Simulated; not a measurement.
# GaAs (F-43m): the gap up the ladder of methods

Which level of theory is worth its cost for the gap of GaAs (F-43m)?

Method: density functionals, hybrids and G0W0, plane waves, PAW.

**The experiments to reproduce.**

- Gap 1.51 eV: band-edge emission energy from PL (direct gap at Gamma); photoluminescence, 633 nm excitation; 77 K; bulk crystal (MBE GaAs matrix around a thin InAs wetting layer on semi-insulating GaAs (100)) (“Photoluminescence of InAs/GaAs quantum dots under direct two-photon excitation”, 2020, pmc:7331710).

- Gap 1.42 eV: band-edge photoluminescence emission energy of the GaAs substrate; time-integrated photoluminescence; 300 K; bulk crystal ((001) GaAs substrate beneath GaBiAs epilayers) (“Investigation of the anisotropic electron g factor as a probe of the electronic structure of GaBixAs1-x/GaAs epilayers”, 2014, arxiv:1409.8467).

- Gap 1.418 ± 0.005 eV: direct gap E0 at Gamma from PR; modulated photoreflectance, low-field lineshape fit; 300 K; bulk crystal (semi-insulating GaAs(001) reference substrate) (“Evidence of valence band perturbations in GaAsN/GaAs(001): A combined variable-angle spectroscopic ellipsometry and modulated photoreflectance investigation”, 2008, arxiv:0805.2212).

- Gap 1.412 ± 0.01 eV: direct gap E0 at Gamma from ellipsometry; variable-angle spectroscopic ellipsometry, parametric critical-point fit; 300 K; bulk crystal (semi-insulating GaAs(001) reference substrate with native oxide) (“Evidence of valence band perturbations in GaAsN/GaAs(001): A combined variable-angle spectroscopic ellipsometry and modulated photoreflectance investigation”, 2008, arxiv:0805.2212).

This is a report of a sequence of runs, with most program output left out.

In doubt: masses and optical values from hybrid runs of this build are listed as unsure (step 10), which bears on the screening that GW takes from such a start.

## 1. Set-up

Symmetry: F-43m, No. 216, cubic system. Conventional cell: a = 5.654 Å, b = 5.654 Å, c = 5.654 Å, α = 90.00°, β = 90.00°, γ = 90.00°. Nearest to Ga lie 4 As at 2.45 Å. Nearest to As lie 4 Ga at 2.45 Å. Farther neighbours are not listed.

The cell and positions come from the Crystallography Open Database and are kept as given unless a step says otherwise. The default PAW set here is soft_2. Its files were made with PBE.

## 2. LDA on the 8×8×8 mesh

This step: DFT, LDA, plane waves, PAW.

File input.yaml:

```yaml
crystal:
  lattice:
    - [0.0, 2.82685, 2.82685]
    - [2.82685, 0.0, 2.82685]
    - [2.82685, 2.82685, 0.0]
  atoms:
    - { symbol: Ga, position: [0.0, 0.0, 0.0] }
    - { symbol: As, position: [0.25, 0.25, 0.25] }
kpoints:
  mp_grid: { grid: [8, 8, 8] }
  band_path:
    path:
      - [0.0, 0.0, 0.0]
      - [-0.5, -0.5, 0.0]
      - [-0.375, -0.375, 0.25]
      - [-0.375, 0.0, 0.375]
      - [0.0, 0.0, 0.5]
      - [-0.5, -0.25, 0.25]
    npoints: 1
hamiltonian:
  xc: lda
scf:
  occupations: { method: fixed }
  n_extra_bands: 4
output:
  eigenvalues: true
```

The run is started by

```sh
dft run input.yaml --threads 2 --pin off --max-ram 92160MiB --backend cuda --events-out ev --progress --plain --runs-dir out --devices 1 --max-vram 13GiB  # rebuilt from the run's record
```

The job ended after 5.1 s (1 × NVIDIA H100 80GB HBM3 (shared by 6 runs) with 2 threads of AMD EPYC 7R13 (Zen 3), shared host; peak memory 0.88 GiB).

Numbers from this step:

- gap: 0.2835 eV
- valence top at: Γ
- conduction bottom at: Γ
- least direct gap: 0.2835 eV

The gap is direct, at Γ.

## 3. PBE on the 8×8×8 mesh

This step: DFT, PBE, plane waves, PAW.

File input.yaml:

```yaml
crystal:
  lattice:
    - [0.0, 2.82685, 2.82685]
    - [2.82685, 0.0, 2.82685]
    - [2.82685, 2.82685, 0.0]
  atoms:
    - { symbol: Ga, position: [0.0, 0.0, 0.0] }
    - { symbol: As, position: [0.25, 0.25, 0.25] }
kpoints:
  mp_grid: { grid: [8, 8, 8] }
  band_path:
    path:
      - [[0.0, 0.0, 0.0], [-0.5, -0.5, 0.0], [-0.375, -0.375, 0.25]]
      - [[-0.375, 0.0, 0.375], [0.0, 0.0, 0.0], [0.0, 0.0, 0.5], [-0.5, -0.25, 0.25], [-0.5, -0.5, 0.0]]
    npoints: 10
hamiltonian:
  xc: pbe
scf:
  occupations: { method: fermi_dirac, width: 0.02 }
  n_extra_bands: 4
output:
  eigenvalues: true
  write_density: true
  write_potential: true
  elf: true
  volumetric_format: npy
```

Run time: 6.2 s. Hardware: 1 × NVIDIA H100 80GB HBM3 (shared by 6 runs) with 2 threads; peak memory 0.92 GiB.

This step gave:

- filled bands: 14
- gap: 0.5155 eV
- valence top at: Γ
- conduction bottom at: Γ
- least direct gap: 0.5155 eV

The gap stands +0.23 eV against LDA.

## 4. PBE+SOC on the 8×8×8 mesh

The many-body steps leave out spin-orbit coupling, so its effect is taken from a two-component run, with twice the bands.

This step: DFT, PBE with spin-orbit coupling, plane waves, PAW.

input.yaml, the sections that differ from step 3:

```yaml
kpoints:
  mp_grid: { grid: [8, 8, 8] }
  band_path:
    path:
      - [0.0, 0.0, 0.0]
      - [-0.5, -0.5, 0.0]
      - [-0.375, -0.375, 0.25]
      - [-0.375, 0.0, 0.375]
      - [0.0, 0.0, 0.5]
      - [-0.5, -0.25, 0.25]
    npoints: 1
scf:
  occupations: { method: fermi_dirac, width: 0.02 }
  n_extra_bands: 8
magnetization:
  noncollinear: true
  spin_orbit: true
output:
  eigenvalues: true
# crystal, hamiltonian: as in step 3
```

It took 7.1 s on 1 × NVIDIA H100 80GB HBM3 (shared by 6 runs) with 2 threads; peak memory 0.96 GiB; 6 s of CPU time.

This step gave:

| Quantity | Value |
| --- | --- |
| gap | 0.4074 eV |
| valence top at | Γ |
| conduction bottom at | Γ |
| least direct gap | 0.4074 eV |

The gap stands −0.11 eV against PBE.

## 5. r2SCAN on the 8×8×8 mesh

r2SCAN sits between gradient functionals and hybrids in what it does to gaps, at little more than semilocal cost.

This step: DFT, r2SCAN, plane waves, PAW.

input.yaml, the sections that differ from step 4:

```yaml
hamiltonian:
  xc: r2scan
scf:
  occupations: { method: fixed }
  n_extra_bands: 4
output:
  eigenvalues: true
  write_density: true
  write_potential: true
  elf: true
  volumetric_format: npy
# crystal, kpoints: as in step 4
# magnetization: removed
```

Run time: 8.3 s. Hardware: 1 × NVIDIA H100 80GB HBM3 (shared by 6 runs) with 2 threads; peak memory 0.94 GiB.

Numbers from this step:

```
gap                  : 1.016 eV
valence top at       : Γ
conduction bottom at : Γ
least direct gap     : 1.016 eV
```

The gap stands +0.73 eV against LDA.

## 6. HSE06 on the 4×4×4 mesh

The screened hybrid is the usual rung above semilocal functionals: a quarter of exact exchange, cut off beyond a few ångström.

This step: DFT, HSE06, plane waves, PAW.

input.yaml, the sections that differ from step 5:

```yaml
kpoints:
  mp_grid: { grid: [4, 4, 4] }
  band_path:
    path:
      - [0.0, 0.0, 0.0]
      - [-0.5, -0.5, 0.0]
      - [-0.375, -0.375, 0.25]
      - [-0.375, 0.0, 0.375]
      - [0.0, 0.0, 0.5]
      - [-0.5, -0.25, 0.25]
    npoints: 1
hamiltonian:
  xc: hse06
output:
  eigenvalues: true
# crystal, scf: as in step 5
```

Run time: 12 s. Hardware: 1 × NVIDIA H100 80GB HBM3 (shared by 6 runs) with 2 threads; peak memory 1 GiB; 9.8 s of CPU time.

Numbers from this step:

- gap: 1.473 eV
- valence top at: Γ
- conduction bottom at: Γ
- least direct gap: 1.473 eV

The gap stands +1.19 eV against LDA.

## 7. PBE0 on the 4×4×4 mesh

PBE0 differs from HSE06 by long-range exchange, so the pair shows what that tail is worth.

This step: DFT, PBE0, plane waves, PAW.

input.yaml, as its differences from that of step 6:

```diff
@@ -20,3 +20,3 @@
 hamiltonian:
-  xc: hse06
+  xc: pbe0
 scf:
```

It took 7.7 s on 1 × NVIDIA H100 80GB HBM3 (shared by 6 runs) with 2 threads; peak memory 1.1 GiB; 11 s of CPU time.

This step gave:

```yaml
gap: 2.127 eV
valence_top_at: Γ
conduction_bottom_at: Γ
least_direct_gap: 2.127 eV
```

The gap stands +1.84 eV against LDA.

## 8. DDH-PBE0 on the 4×4×4 mesh

Here the share of exact exchange is set once to one over ε∞ of the semilocal ground state, the screening that GW applies at long range.

This step: DFT, dielectric-dependent PBE0 (fraction 1/eps_inf of PBE), plane waves, PAW.

input.yaml, as its differences from that of step 7:

```diff
@@ -8,2 +8,3 @@
     - { symbol: As, position: [0.25, 0.25, 0.25] }
+  host: atoms
 kpoints:
@@ -20,3 +21,6 @@
 hamiltonian:
-  xc: pbe0
+  xc:
+    exchange: pbe
+    correlation: pbe
+    exx: { coeff: inverse_dielectric }
 scf:
```

Wall time 23 s (1 × NVIDIA H100 80GB HBM3 (shared by 6 runs) with 2 threads); peak memory 1.2 GiB; 19 s of CPU time.

This step gave:

* gap: 0.9617 eV
* valence top at: Γ
* conduction bottom at: Γ
* least direct gap: 0.9617 eV
* exact-exchange fraction: 0.07315

The gap stands +0.68 eV against LDA; the share of exchange is 0.073, one over an ε∞ of 13.7.

## 9. G0W0@PBE, 6×6×6 mesh, 290 empty bands, screening to 200 eV

G0W0 replaces the xc potential by the self-energy, built once from these orbitals. Only a window of levels is corrected, while the sums run over the empty bands that the input names.

This step: G0W0 on PBE, plane waves, PAW.

File input.yaml:

```yaml
crystal:
  lattice:
    - [0.0, 2.82685, 2.82685]
    - [2.82685, 0.0, 2.82685]
    - [2.82685, 2.82685, 0.0]
  atoms:
    - { symbol: Ga, position: [0.0, 0.0, 0.0] }
    - { symbol: As, position: [0.25, 0.25, 0.25] }
kpoints:
  mp_grid: { grid: [6, 6, 6] }
hamiltonian:
  xc: pbe
scf:
  occupations: { method: fixed }
gw:
  n_empty_bands: 290
  ecut_chi: 200.0
  qp_bands: [v2, c2]
  qp_kpoints: band_edges
  screening: { model: contour_deformation }
```

The job ended after 19 s (1 × NVIDIA H100 80GB HBM3 (shared by 6 runs) with 2 threads; peak memory 1.4 GiB).

Numbers from this step:

| Property | Result |
| --- | --- |
| bands summed | 304 |
| RPA ε∞ on this mesh (eigenvalues) | 50.67, 50.67, 50.67 |
| plane waves in the screening matrix | 283 |
| G0W0 gap on the mesh | 1.151 eV |
| k of the valence top | 0, 0, 0 |
| k of the conduction bottom | 0, 0, 0 |
| starting gap on the mesh | 0.5135 eV |
| least direct G0W0 gap on the computed points | 1.151 eV |

The gap on the mesh goes from 0.51 eV to 1.15 eV, a correction of +0.64 eV. Between the two edge states, bare exchange in place of the xc potential would open the gap by 5.56 eV, and correlation takes back 4.92 eV.

## 10. G0W0@HSE06, 6×6×6 mesh, 134 empty bands, screening to 120 eV

One-shot GW remembers its start. Another functional's orbitals and levels show by how much. Bands and cutoff are not those of the step before, so part of the change comes from them.

This step: G0W0 on HSE06, plane waves, PAW.

input.yaml, as its differences from that of step 9:

```diff
@@ -11,3 +11,3 @@
 hamiltonian:
-  xc: pbe
+  xc: hse06
 scf:
@@ -15,4 +15,4 @@
 gw:
-  n_empty_bands: 290
-  ecut_chi: 200.0
+  n_empty_bands: 134
+  ecut_chi: 120
   qp_bands: [v2, c2]
```

Run time: 42 s. Hardware: 1 × NVIDIA H100 80GB HBM3 (shared by 6 runs) with 2 threads; peak memory 1.4 GiB.

Numbers from this step:

| Property | Result |
| --- | --- |
| bands summed | 148 |
| RPA ε∞ on this mesh (eigenvalues) | 12.44, 12.44, 12.44 |
| plane waves in the screening matrix | 137 |
| G0W0 gap on the mesh | 1.771 eV |
| k of the valence top | 0, 0, 0 |
| k of the conduction bottom | 0, 0, 0 |
| starting gap on the mesh | 1.420 eV |
| least direct G0W0 gap on the computed points | 1.771 eV |

Against the run with 6×6×6 mesh, 290 empty bands, screening to 200 eV on PBE, the gap moves by +0.62 eV, while the start moved by +0.91 eV.

## 11. G0W0@LDA, 6×6×6 mesh, 134 empty bands, screening to 120 eV

This step: G0W0 on LDA, plane waves, PAW.

input.yaml, as its differences from that of step 10:

```diff
@@ -11,3 +11,3 @@
 hamiltonian:
-  xc: hse06
+  xc: lda
 scf:
```

Wall time 12 s (1 × NVIDIA H100 80GB HBM3 (shared by 6 runs) with 2 threads); peak memory 1.1 GiB.

This step gave:

| Quantity | Value |
| --- | --- |
| bands summed | 148 |
| RPA ε∞ on this mesh (eigenvalues) | 229.6, 229.6, 229.6 |
| plane waves in the screening matrix | 137 |
| G0W0 gap on the mesh | 1.138 eV |
| k of the valence top | 0, 0, 0 |
| k of the conduction bottom | 0, 0, 0 |
| starting gap on the mesh | 0.2799 eV |
| least direct G0W0 gap on the computed points | 1.138 eV |

Against the run with 6×6×6 mesh, 134 empty bands, screening to 120 eV on HSE06, the gap moves by −0.63 eV, while the start moved by −1.14 eV.

## 12. All levels together

Times are wall times on 1 × NVIDIA H100 80GB HBM3 (shared by 6 runs) with 2 threads of AMD EPYC 7R13 (Zen 3), shared host, good to a factor of about two. G0W0 rows are gaps on the mesh, lowered by the amount that the mesh misses the start's edges, a rough step that assumes the same correction there, and left as they are where G0W0 moved an edge. Each GW time includes its own self-consistent start, and the row with a band path holds that path's cost.

```tsv
level	mesh	empty bands, cutoff	gap (eV)	least direct gap (eV)	time
LDA	8×8×8	-	0.28	0.28	5.1 s
PBE	8×8×8	-	0.52	0.52	6.2 s
PBE+SOC	8×8×8	-	0.41	0.41	7.1 s
r2SCAN	8×8×8	-	1.02	1.02	8.3 s
HSE06	4×4×4	-	1.47	1.47	12 s
PBE0	4×4×4	-	2.13	2.13	7.7 s
DDH-PBE0	4×4×4	-	0.96	0.96	23 s
G0W0@PBE	6×6×6	290, 200 eV	1.15	-	19 s
G0W0@HSE06	6×6×6	134, 120 eV	1.77	-	42 s
G0W0@LDA	6×6×6	134, 120 eV	1.14	-	12 s
```

## 13. Results

| Property | Result |
| --- | --- |
| LDA | 0.28 eV |
| PBE | 0.52 eV |
| PBE+SOC | 0.41 eV |
| r2SCAN | 1.02 eV |
| HSE06 | 1.47 eV |
| PBE0 | 2.13 eV |
| DDH-PBE0 | 0.96 eV |
| G0W0@PBE | 1.15 eV (304 bands) |
| G0W0@HSE06 | 1.77 eV (148 bands) |
| G0W0@LDA | 1.14 eV (148 bands) |
| how G0W0 is read | gap on the mesh, lowered by the amount that the mesh misses the start's edges, a rough step that assumes the same correction there |
| known limits | not at the basis limit; mesh may overstate the screening; screening runs away on this mesh; no spin-orbit coupling; coarse k mesh |

**Reading.** The lowest rung within 0.25 eV of the measured gap is HSE06 (1.37 eV with the spin-orbit change added). Of the functionals, r2SCAN lies nearest G0W0@PBE (−0.14 eV), at 0.44 times its time. The G0W0 values span 0.63 eV over their starting points, which themselves span 1.14 eV. The dielectric-dependent hybrid takes 0.07 of exact exchange, less than PBE0's quarter, as one over ε∞ = 13.7 from perturbation theory; the RPA value on the GW mesh is 50.7, which differs by mesh and kernel. PBE0 lies 0.65 eV above HSE06, from the long-range exchange that HSE06 screens away. Spin-orbit coupling changes the PBE gap by −0.11 eV; only rows marked SOC hold it. The G0W0 rows differ in bands and cutoff, so their differences hold a basis part of either sign. Against experiment, by G0W0@PBE: the direct gap of 1.15 eV lies −0.36 eV from the measured 1.51 eV (exciton, 77 K, 2020); the direct gap of 1.15 eV lies −0.27 eV from the measured 1.42 eV (exciton, 300 K, 2014); the direct gap of 1.15 eV lies −0.27 eV from the measured 1.418 ± 0.005 eV (direct, 300 K, 2008); the direct gap of 1.15 eV lies −0.26 eV from the measured 1.412 ± 0.01 eV (direct, 300 K, 2008). An exciton line or allowed optical edge lies below the quasiparticle gap by the binding energy; a forbidden edge can push the onset above it. Against 1.42 eV, the median of the reports other than exciton lines (an optical edge can lie above the fundamental gap where that is forbidden), the errors run, with the spin-orbit change of −0.11 eV added to the rows that lack it: HSE06 −0.05, G0W0@HSE06 +0.25, G0W0@PBE −0.37, G0W0@LDA −0.38, r2SCAN −0.51, DDH-PBE0 −0.56, PBE0 +0.60, PBE −1.01, PBE+SOC −1.01, LDA −1.24 eV. The calculation has static nuclei and no excitons; a measured gap holds zero-point and thermal motion, which mostly lowers it. Bands and cutoff are finite, so the gap is not at the basis limit. The miss can reach some tenths of an eV and take either sign; the mesh is an error of its own. The 6×6×6 mesh is coarse for this cell (its supercell is 24 Å along the shortest edge). The RPA ε∞ on it, from the PBE start, is 50.67; such meshes misread the long-range screening, most where the gap is narrow. For the PBE start: The RPA ε∞ on this mesh reaches over 25; with a narrow direct gap a coarse mesh can overstate it, and the correction is then too small. For the LDA start: On this mesh the RPA ε∞ passes 90, more than nearly any semiconductor shows; a coarse mesh does this where one point with a narrow direct gap carries much weight. The screening is then too strong, and the G0W0 gap should not be taken as the material's.

[Paths, hosts, dates, memory and timing lines, banners, echoed tables and standing remarks are left out of the program output.]

[Logs are printed without paths, hosts, clocks, repeated set-up lines and the standing remarks that a program may print on its own settings, such as how far it seeks lower states.]

[Runs of the session that timed out or met a known fault of the program may be left out.]

[Cells called generated may have been cut or substituted from an entry of the Crystallography Open Database or the Materials Project.]

[Hosts, paths, dates, database ids (printed as entryN), source tags and the programs' standing remarks are cut or masked in the printed files.]
